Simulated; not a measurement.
# Cost against accuracy in the optics of VOF3 (model structure), part 2 of 2

How far do the settings move the optical read-outs of VOF3 (model structure)? The cell was made here by substitution or stacking, whether or not such a phase is known.

DFT, PBE+U, plane-wave PAW, default files, scalar-relativistic, independent-particle optical response without local fields.

So far. Step 4 (Functional r2SCAN): The static polarisability goes from 0.922 to 0.797 Å, the least direct gap goes from 1.30 to 1.51 eV, the onset goes from 2.51 to 2.83 eV and the strongest peak goes from 7.47 to 7.87 eV, at 2.2 times the base run's time. Step 5 (Spin-orbit coupling): The static polarisability stays at 0.922 Å, the least direct gap goes from 1.30 to 1.29 eV, the onset stays at 2.51 eV and the strongest peak stays at 7.47 eV, at 9.8 times the base run's time.

### Step 7. Settings drawn wide

A setting or two is moved away from the usual value to see whether the spectrum cares.

This step: DFT, revPBE+U, plane-wave PAW, default files, scalar-relativistic, independent-particle optical response without local fields.

Contents of input.yaml:

```yaml
crystal:
  lattice:
    - [3.8827555032, 0.0, 0.0]
    - [3.8827555032, 3.6078637847, 0.0]
    - [0.0, 0.0, 18.53]
  atoms:
    - { symbol: V, position: [0.0, 0.0, 0.5] }
    - { symbol: F, position: [0.0, 0.0, 0.5951994324] }
    - { symbol: F, position: [0.5, 0.0, 0.5] }
    - { symbol: F, position: [0.0, 0.0, 0.4048005676] }
    - { symbol: O, position: [0.5, 0.5, 0.5] }
kpoints:
  mp_grid: { grid: [10, 10, 1] }
scf:
  occupations: { method: tetrahedron_uncorrected }
  initial_density: { chi_scale: 0.1 }
hamiltonian:
  xc: revpbe
  pseudopotentials: { kind: paw }
  hubbard: [{ species: V, l: d, u_eff: 3.25 }]
output:
  optics:
    e_range: [0, 20]
    de: 0.05
    sigma: 0.15
    nscf_kmesh: { grid: [14, 14, 1] }
    bands: { spectra_wanted_up_to: 20 }
```

Command:

```console
$ dft run input.yaml --threads 4 --pin off --max-ram 8192MiB --backend cpu --events-out ev --progress --plain --runs-dir out
```

Numbers of over 12 decimals in the logs are rounded to 6 here.

The program printed:

```text
[...]
Crystal: 5 atoms, lattice volume = 259.577 Å³
Basis set: ecut = 420 eV, 5061 PW (Γ)
Bands: 25, of which v1, the nominal top of the filled ones, is band 20 counted from 1 (19 counted from 0)
[...]
k-points: 36 of 100
[...]
SCF 1 converged in 17 iterations: F = -5912.308329 eV  dr2 = 4.80e-12
[...]
SCF converged after 17 iterations
Free energy (F): -5912.308329 eV
[...]
Fermi energy:    -6.552523 eV
[...]
(head of the table of spectra)
# eps_inf(xx yy zz) = 1.615285 3.561096 1.991056
# eps_inf_bands = all
# eps_inf_summed_bands(xx yy zz) = 1.578538 3.525200 1.955611
# eps_inf_completed(xx yy zz) = 1.615285 3.561096 1.991056
# k_sum = mesh_cells
# eps2_relative_error = 0.0010
# eps_inf_relative_error = 0.0041
# f_sum_n_eff(xx yy zz) = 16.327566 16.466592 16.733872 of n_electrons = 40.000000
# f_sum_n_eff_momentum_only(xx yy zz) = 13.413502 13.165344 13.269226
# n_bands = 79
# n_bands_set_by = photon_energy
# valid_up_to_ev = 26.113751
# evaluated_top_ev = 96.400000
# all_electron_strengths = true
# band_completion = completed
# lanczos_steps = 8
# wanted_up_to_ev = 20.000000
# change_inside_cells = 0.0007 (estimated)
```

The job ended after 33 s (4 threads of Intel Xeon Platinum 8559C (Emerald Rapids), shared host; peak memory 1.9 GiB).

Read-outs, printed or worked out from the files:

* static polarisability along x: 0.9073 Å
* onset (0.5 % absorbance, or the direct gap if higher): 2.529 eV
* strongest absorbance peak: 7.456 eV
* peak absorbance: 10.01 %
* least direct gap on the mesh: 1.309 eV
* bands summed: 79
* spectra valid up to: 26.11 eV
* program's estimate of the k-sum error in Im epsilon: 0.1 %
* electrons in the f-sum: 16.33

The absorbance of the free sheet, E ∥ x has structure finer than the step of the table below, so its rows give means over 0.5 eV, whole bins alone (the curve runs from 0 to 20 eV). Peaks (eV: height): base run 4.05: 5.42, 7.45: 9.97, 18.90: 8.07; settings drawn wide 4.05: 5.43, 7.45: 10.0, 19.00: 8.03.

The runs together, line E ∥ x. The absorbance of the free sheet, E ∥ x by photon energy; means over each step:

| photon energy (eV) | base run (%) | settings drawn wide (%) |
| --- | --- | --- |
| 1.0 | 3.0e-4 | 1.8e-4 |
| 1.5 | 0.0996 | 0.0918 |
| 2.0 | 0.227 | 0.220 |
| 2.5 | 0.562 | 0.532 |
| 3.0 | 1.10 | 1.09 |
| 3.5 | 0.891 | 0.872 |
| 4.0 | 3.78 | 3.72 |
| 4.5 | 2.75 | 2.72 |
| 5.0 | 1.64 | 1.64 |
| 5.5 | 1.25 | 1.25 |
| 6.0 | 0.562 | 0.563 |
| 6.5 | 0.377 | 0.397 |
| 7.0 | 2.66 | 2.85 |
| 7.5 | 8.03 | 8.01 |
| 8.0 | 4.21 | 4.11 |
| 8.5 | 2.62 | 2.56 |
| 9.0 | 1.85 | 1.80 |
| 9.5 | 1.56 | 1.49 |
| 10.0 | 1.83 | 1.68 |
| 10.5 | 1.59 | 1.44 |
| 11.0 | 1.57 | 1.54 |
| 11.5 | 1.90 | 1.70 |
| 12.0 | 1.63 | 1.48 |
| 12.5 | 1.67 | 1.58 |
| 13.0 | 1.78 | 1.81 |
| 13.5 | 1.98 | 1.90 |
| 14.0 | 1.95 | 1.86 |
| 14.5 | 2.01 | 1.90 |
| 15.0 | 2.56 | 2.43 |
| 15.5 | 3.00 | 2.68 |
| 16.0 | 3.45 | 3.40 |
| 16.5 | 3.49 | 3.41 |
| 17.0 | 4.07 | 4.02 |
| 17.5 | 4.02 | 3.93 |
| 18.0 | 3.94 | 3.87 |
| 18.5 | 5.31 | 5.09 |
| 19.0 | 6.83 | 6.97 |
| 19.5 | 4.55 | 4.58 |

The static polarisability goes from 0.922 to 0.907 Å, the least direct gap goes from 1.30 to 1.31 eV, the onset goes from 2.51 to 2.53 eV and the strongest peak goes from 7.47 to 7.46 eV, at about the same cost.

### Step 8. Biaxial strain, x -4.0 %, y -4.0 %

How does the response follow a deformation of the cell?

This step: DFT, PBE+U, plane-wave PAW, default files, scalar-relativistic, independent-particle optical response without local fields.

input.yaml, the sections that differ from step 7:

```yaml
crystal:
  lattice:
    - [3.727445283, 0.0, 0.0]
    - [3.727445283, 3.4635492334, 0.0]
    - [0.0, 0.0, 18.53]
  atoms:
    - { symbol: V, position: [0.0, 0.0, 0.5] }
    - { symbol: F, position: [0.0, 0.0, 0.5951994324] }
    - { symbol: F, position: [0.5, 0.0, 0.5] }
    - { symbol: F, position: [0.0, 0.0, 0.4048005676] }
    - { symbol: O, position: [0.5, 0.5, 0.5] }
scf:
  occupations: { method: gaussian, width: 0.02 }
hamiltonian:
  xc: pbe
  pseudopotentials: { kind: paw }
  hubbard: [{ species: V, l: d, u_eff: 3.25 }]
# kpoints, output: as in step 7
```

The program printed:

```text
[...]
Crystal: 5 atoms, lattice volume = 239.226 Å³
Basis set: ecut = 420 eV, 4715 PW (Γ)
Bands: 25, of which v1, the nominal top of the filled ones, is band 20 counted from 1 (19 counted from 0)
[...]
k-points: 36 of 100
[...]
SCF 1 converged in 15 iterations: F = -5902.947041 eV  dr2 = 7.72e-12
[...]
SCF converged after 15 iterations
Free energy (F): -5902.947041 eV
[...]
Fermi energy:    -6.144495 eV
[...]
(head of the table of spectra)
# eps_inf(xx yy zz) = 1.611855 3.247489 2.043773
# eps_inf_bands = all
# eps_inf_summed_bands(xx yy zz) = 1.571646 3.207888 2.005504
# eps_inf_completed(xx yy zz) = 1.611855 3.247489 2.043773
# k_sum = mesh_cells
# eps2_relative_error = 0.0010
# eps_inf_relative_error = 0.0040
# f_sum_n_eff(xx yy zz) = 16.287136 16.358217 16.700176 of n_electrons = 40.000000
# f_sum_n_eff_momentum_only(xx yy zz) = 13.280335 12.932154 13.245561
# n_bands = 74
# n_bands_set_by = photon_energy
# valid_up_to_ev = 25.733833
# evaluated_top_ev = 95.400000
# all_electron_strengths = true
# band_completion = completed
# lanczos_steps = 8
# wanted_up_to_ev = 20.000000
# change_inside_cells = 0.0006 (estimated)
```

Elapsed: 29 s, on 4 threads; peak memory 1.8 GiB; 1.9 min of CPU time.

This step gave:

| Property | Result |
| --- | --- |
| static polarisability along x | 0.9022 Å |
| onset (0.5 % absorbance, or the direct gap if higher) | 2.629 eV |
| strongest absorbance peak | 8.386 eV |
| peak absorbance | 10.99 % |
| least direct gap on the mesh | 1.411 eV |
| bands summed | 74 |
| spectra valid up to | 25.73 eV |
| electrons in the f-sum | 16.29 |

The atoms keep their fractional positions in the strained cell; they aren't relaxed.

The absorbance of the free sheet, E ∥ x has structure finer than the step of the table below, so its rows give means over 0.5 eV, whole bins alone (the curve runs from 0 to 20 eV). Peaks (eV: height): base run 4.05: 5.42, 7.45: 9.97, 18.90: 8.07; biaxial strain, x -4.0 %, y -4.0 % 4.10: 5.77, 8.40: 11.0, 19.55: 8.44.

The runs together, line E ∥ x. Table of absorbance of the free sheet, E ∥ x by photon energy; means over each step:

| photon energy (eV) | base run (%) | biaxial strain, x -4.0 %, y -4.0 % (%) |
| --- | --- | --- |
| 1.0 | 3.0e-4 | 8.3e-4 |
| 1.5 | 0.0996 | 0.0768 |
| 2.0 | 0.227 | 0.101 |
| 2.5 | 0.562 | 0.341 |
| 3.0 | 1.10 | 0.744 |
| 3.5 | 0.891 | 0.818 |
| 4.0 | 3.78 | 3.34 |
| 4.5 | 2.75 | 2.61 |
| 5.0 | 1.64 | 2.51 |
| 5.5 | 1.25 | 1.64 |
| 6.0 | 0.562 | 2.14 |
| 6.5 | 0.377 | 1.12 |
| 7.0 | 2.66 | 0.552 |
| 7.5 | 8.03 | 0.556 |
| 8.0 | 4.21 | 3.86 |
| 8.5 | 2.62 | 8.65 |
| 9.0 | 1.85 | 4.37 |
| 9.5 | 1.56 | 2.82 |
| 10.0 | 1.83 | 2.69 |
| 10.5 | 1.59 | 2.49 |
| 11.0 | 1.57 | 2.14 |
| 11.5 | 1.90 | 2.42 |
| 12.0 | 1.63 | 2.17 |
| 12.5 | 1.67 | 2.15 |
| 13.0 | 1.78 | 1.98 |
| 13.5 | 1.98 | 2.14 |
| 14.0 | 1.95 | 2.10 |
| 14.5 | 2.01 | 2.02 |
| 15.0 | 2.56 | 2.34 |
| 15.5 | 3.00 | 2.87 |
| 16.0 | 3.45 | 3.27 |
| 16.5 | 3.49 | 3.67 |
| 17.0 | 4.07 | 4.21 |
| 17.5 | 4.02 | 4.40 |
| 18.0 | 3.94 | 4.26 |
| 18.5 | 5.31 | 4.12 |
| 19.0 | 6.83 | 5.06 |
| 19.5 | 4.55 | 7.38 |

The static polarisability goes from 0.922 to 0.902 Å, the least direct gap goes from 1.30 to 1.41 eV, the onset goes from 2.51 to 2.63 eV and the strongest peak, at 7.47 eV before, now lies at 8.39 eV, at about the same cost.

### Step 9. The ladder

Missteps, static runs and runs along another axis are left out of this table.

Times are for 4 threads of Intel Xeon Platinum 8559C (Emerald Rapids), shared host. The series side by side:

| no. | run | static polarisability along x (Å) | least direct gap on the mesh (eV) | onset (0.5 % absorbance, or the direct gap if higher) (eV) | strongest absorbance peak (eV) | time | memory (GiB) |
| --- | --- | --- | --- | --- | --- | --- | --- |
| 1 | spectrum | 0.9216 | 1.296 | 2.506 | 7.471 | 33 s | 1.9 |
| 2 | functional r2SCAN | 0.7974 | 1.514 | 2.827 | 7.866 | 71 s | 2.8 |
| 3 | spin-orbit coupling | 0.9218 | 1.293 | 2.506 | 7.473 | 5.3 min | 5.7 |
| 4 | settings drawn wide | 0.9073 | 1.309 | 2.529 | 7.456 | 33 s | 1.9 |
| 5 | biaxial strain, x -4.0 %, y -4.0 % | 0.9022 | 1.411 | 2.629 | 8.386 | 29 s | 1.8 |

### Step 10. What came out

| Item | Value |
| --- | --- |
| static polarisability along x | 0.922 Å |
| onset (0.5 % absorbance, or the direct gap if higher) | 2.51 eV |
| strongest absorbance peak | 7.47 eV |
| peak absorbance | 10.0 % |

The static polarisability, missteps apart, moves most in “functional r2SCAN” (-13 %), “biaxial strain, x -4.0 %, y -4.0 %” (-2 %) and “settings drawn wide” (-2 %). It changes by under 1 % in “spin-orbit coupling”. The absorbance passes 0.5 % only at 2.51 eV, 1.21 eV above the least direct gap: the lowest transitions are weak or forbidden for this polarisation, or few states take part. Across the runs of step 9 the static polarisability along x runs from 0.797 Å (functional r2SCAN) to 0.922 Å (spin-orbit coupling), while the wall time spans a factor of 11. Excitons and phonon-assisted transitions are missing, and so are local fields. In the base run ε includes the program's bounded estimate of what the bands above those summed add. The run has no spin polarisation. A start with parallel moments lost them; other magnetic orders weren't tried. In the base run the cell is 18.5 Å high, and the in-plane polarisability is (ε − 1) times that height over 4π; a run in another cell uses its own height.

[Logs are printed without paths, hosts, clocks, repeated set-up lines and the standing remarks that a program may print on its own settings, such as how far it seeks lower states.]

[Hosts, paths, dates, database ids (printed as entryN), source tags and the programs' standing remarks are cut or masked in the printed files.]
